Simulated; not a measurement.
# Collinear magnetic orders of MnBi2Te4, part 2 of 2

Wanted: the moments of MnBi2Te4 and the energy of each order that was tried.

Plane-wave spin-polarised DFT; first run at PBEsol with U = 4 eV on Mn d; each input names its own settings.

So far. Step 2 (Start 1: ferro +): The run ends ferromagnetic, with moments up to 4.61 μB.

## Step 3: Start 2: antiferro q=(0,0,1/2) +−

Level of this step: PBEsol with U = 4 eV on Mn d; plane-wave spin-polarised DFT, collinear, default PAW files, self-consistent single point.

Wavevectors q are in fractions of the reciprocal vectors of the first cell as typed.

Now an order with opposed moments, at the same cutoff and smearing.

To compare like with like, the orbital state of the lowest run so far is carried over.

This order needs a doubled cell of 14 atoms.

The input, input.yaml:

```yaml
crystal:
  lattice:
    - [2.16685, 1.2510314308, 13.6367666667]
    - [-2.16685, 1.2510314308, 13.6367666667]
    - [0.0, -5.0041257232, 27.2735333334]
  atoms:
    - { symbol: Mn, position: [0.0, 0.0, 0.0], spin: 4.5 }
    - { symbol: Mn, position: [0.0, 0.0, 0.5], spin: -4.5 }
    - { symbol: Bi, position: [0.4249, 0.4249, 0.21245] }
    - { symbol: Bi, position: [0.4249, 0.4249, 0.71245] }
    - { symbol: Bi, position: [0.5751, 0.5751, 0.28755] }
    - { symbol: Bi, position: [0.5751, 0.5751, 0.78755] }
    - { symbol: Te, position: [0.1333, 0.1333, 0.06665] }
    - { symbol: Te, position: [0.1333, 0.1333, 0.56665] }
    - { symbol: Te, position: [0.8667, 0.8667, 0.43335] }
    - { symbol: Te, position: [0.8667, 0.8667, 0.93335] }
    - { symbol: Te, position: [0.2944, 0.2944, 0.1472] }
    - { symbol: Te, position: [0.2944, 0.2944, 0.6472] }
    - { symbol: Te, position: [0.7056, 0.7056, 0.3528] }
    - { symbol: Te, position: [0.7056, 0.7056, 0.8528] }
magnetization:
  spin_polarized: true
kpoints:
  mp_grid: { grid: [8, 8, 4] }
hamiltonian:
  xc: pbesol
  hubbard:
    occupation_matrices:
      a0_more:
        matrix:
          - [0.998, 0.0, 0.0, 0.0, 0.0]
          - [0.0, 0.9941, 0.0, 0.0, 0.0035]
          - [0.0, 0.0, 0.9941, 0.0035, 0.0]
          - [0.0, 0.0, 0.0035, 0.9949, 0.0]
          - [0.0, 0.0035, 0.0, 0.0, 0.9949]
      a0_less:
        matrix:
          - [0.0186, 0.0, 0.0, 0.0, 0.0]
          - [0.0, 0.085, 0.0, 0.0, -0.0482]
          - [0.0, 0.0, 0.085, -0.0482, 0.0]
          - [0.0, 0.0, -0.0482, 0.0552, 0.0]
          - [0.0, -0.0482, 0.0, 0.0, 0.0552]
    sites:
      - { site: 0, l: d, u_eff: 4.0, starting_ns: [{ spin: up, occupation_matrix: a0_more }, { spin: down, occupation_matrix: a0_less }] }
      - { site: 1, l: d, u_eff: 4.0, starting_ns: [{ spin: up, occupation_matrix: a0_less }, { spin: down, occupation_matrix: a0_more }] }
    projectors: ortho-atomic
scf:
  occupations: { method: fermi_dirac, width: 0.1 }
  lower_state_search: "off"
checkpoint:
  write: ground.run
  compress: false
  write_wavefunctions: false
  write_every: 100000
```

On the command line:

```
$ dft run input.yaml --threads 4 --pin off --max-ram 15360MiB --backend cpu --events-out ev --progress --plain --runs-dir out
```

Numbers of over 12 decimals in the logs are rounded to 6 here.

Log:

```text
[...]
Crystal: 14 atoms, lattice volume = 443.598 Å³
Basis set: ecut = 420 eV, 8683 PW (Γ), FFT grids on a1−a2, a2, −a1−a2+a3
Bands: 137, of which v1, the nominal top of the filled ones, is band 109 counted from 1 (108 counted from 0)
Symmetry: 4 space group operations
[...]
k-points: 78 of 256
[...]
Starting moments: Σ|m| = 9 μB on 2 of 14 sites
Starting magnetic order: antiferromagnet; a translation exchanges its spin sublattices: spin-degenerate at every k-point
[...]
SCF iter   1: F=—  HF=-111940.662998 eV  |F-HF|=—  |Δ(HF+E_count)|=         —  Δρ=1.50e-1 (↑1.50e-1 ↓1.50e-1)  dr2=8.62e2  dr2_m=3.36e1  M=0.000 μB ∫|m|=1.471 μB  β_m=0.30  ethr=3.10e-3  ⟨swp⟩=6.2  Hψ=40416  notcnv=0  defer=507
[...]
SCF iter  13: F=-111917.778774 eV  HF=-111917.778774 eV  |F-HF|=1.96e-9  |Δ(HF+E_count)|=   7.50e-8  Δρ=9.68e-7 (↑9.68e-7 ↓9.68e-7)  dr2=2.06e-8  dr2_m=2.36e-10  M=0.000 μB ∫|m|=9.970 μB  ethr=4.59e-11  ⟨swp⟩=3.0  Hψ=21702  notcnv=0
SCF 1 converged in 13 iterations: F = -111917.778774 eV  dr2 = 2.06e-8
[...]
SCF converged after 13 iterations
Magnetization: 0.0000 μB (109.0000 up, 109.0000 down)
Absolute magnetization: 9.9788 μB (∫|ρ↑−ρ↓|, with the PAW one-centre terms)
[...]
Per-site moments (μB) at R_I (Å): [(4.596474, 1.223481), (-4.596474, 1.223481), (-0.016739, 1.249492), (0.016739, 1.249492), (0.016739, 1.249492), (-0.016739, 1.249492), (-0.00652097, 1.249492), (0.00652097, 1.249492), (0.00652097, 1.249492), (-0.00652097, 1.249492), (-0.00482518, 1.223481), (0.00482518, 1.223481), (0.00482518, 1.223481), (-0.00482518, 1.223481)]
Free energy (F): -111917.778774 eV
[...]
Internal energy: -111917.771173 eV  (E = F + TS)
E sigma→0 (E₀):  -111917.774973 eV
Entropy (-TS):   -0.007600 eV (-0.543 meV/atom)
Fermi energy:    9.525266 eV
[...]
--- Specified on-site occupations, and those of the state reported ---
  electrons in the specified blocks: 10.5500 specified, 10.5573 found
  site 1 (l=d) ↑: largest change of an orbital's occupation 0.0024; electrons 0.2990 specified, 0.3021 found; spectral distance 0.0022
  site 0 (l=d) ↓: largest change of an orbital's occupation 0.0024; electrons 0.2990 specified, 0.3021 found; spectral distance 0.0022
[...]
Occupation matrices written to <dir>
```

The job ended after 2.8 min (4 threads of Arm Neoverse V1, shared host; peak memory 6.5 GiB; 11 min of CPU time).

Site moment by atom:

```csv
atom,site moment (μB)
Mn1,4.60
Mn2,-4.60
Bi3,-0.02
Bi4,0.02
Bi5,0.02
Bi6,-0.02
Te7,-0.01
Te8,0.01
Te9,0.01
Te10,-0.01
Te11,0.00
Te12,0.00
Te13,0.00
Te14,0.00
```

The run ends antiferromagnetic, with moments up to 4.60 μB, 1.02 meV an atom above the first run in free energy.

## Step 4: The states side by side

Lowest of the starts tried; no proof of the ground state. Ranking, by row:

```
             typed order        final state  order kept  energy over the lowest (meV an atom)  energy (meV a magnetic atom)  largest moment (μB)  net moment (μB a cell)  atoms
                 ferro +      ferromagnetic         yes                                     0                             0                4.611                   5.001      7
antiferro q=(0,0,1/2) +-  antiferromagnetic         yes                                 1.017                         7.119                4.596                       0     14
```

## Step 5: Results

| Quantity | Value |
| --- | --- |
| lowest state found | ferromagnetic (typed ferro +) |
| largest site moment in that state | 4.61 μB |
| net moment a cell in that state | 5 μB |
| next state | antiferromagnetic, 7.12 meV a magnetic atom higher |

What this shows: Of the runs that finished, the ferromagnetic state from the start «ferro +» lies lowest, with moments up to 4.61 μB, 7.1 meV a magnetic atom below the next, an antiferromagnetic state. The moments on Mn change by no more than 1 % between the orders, so they keep their size. A coupling run on the lowest state with moments reads a negative rotation (-0.96 meV a cell at q = (-0.50, -0.50, -0.50) of its cell, a point of a coarse mesh), so another order, collinear or not, may lie lower; for orders in the ranking the self-consistent energies outweigh this reading.

To bear in mind: Only 2 distinct end states were reached, which is no proof of the ground state: further patterns and wavevectors are not in the ranking. The cell is a database entry; whether it is the phase that this substance takes at low temperature was not checked, so the results belong to this structure alone.

[Logs and program files are shortened in this print: banners, set-up blocks, solver, clock and traceback lines can be left out without a mark of their own.]

[Logs are printed without paths, hosts, clocks, repeated set-up lines and the standing remarks that a program may print on its own settings, such as how far it seeks lower states.]

[Hosts, paths, dates, database ids (printed as entryN), source tags and the programs' standing remarks are cut or masked in the printed files.]

[Where a cell is said to come from a database of computed structures, the database is the Materials Project.]
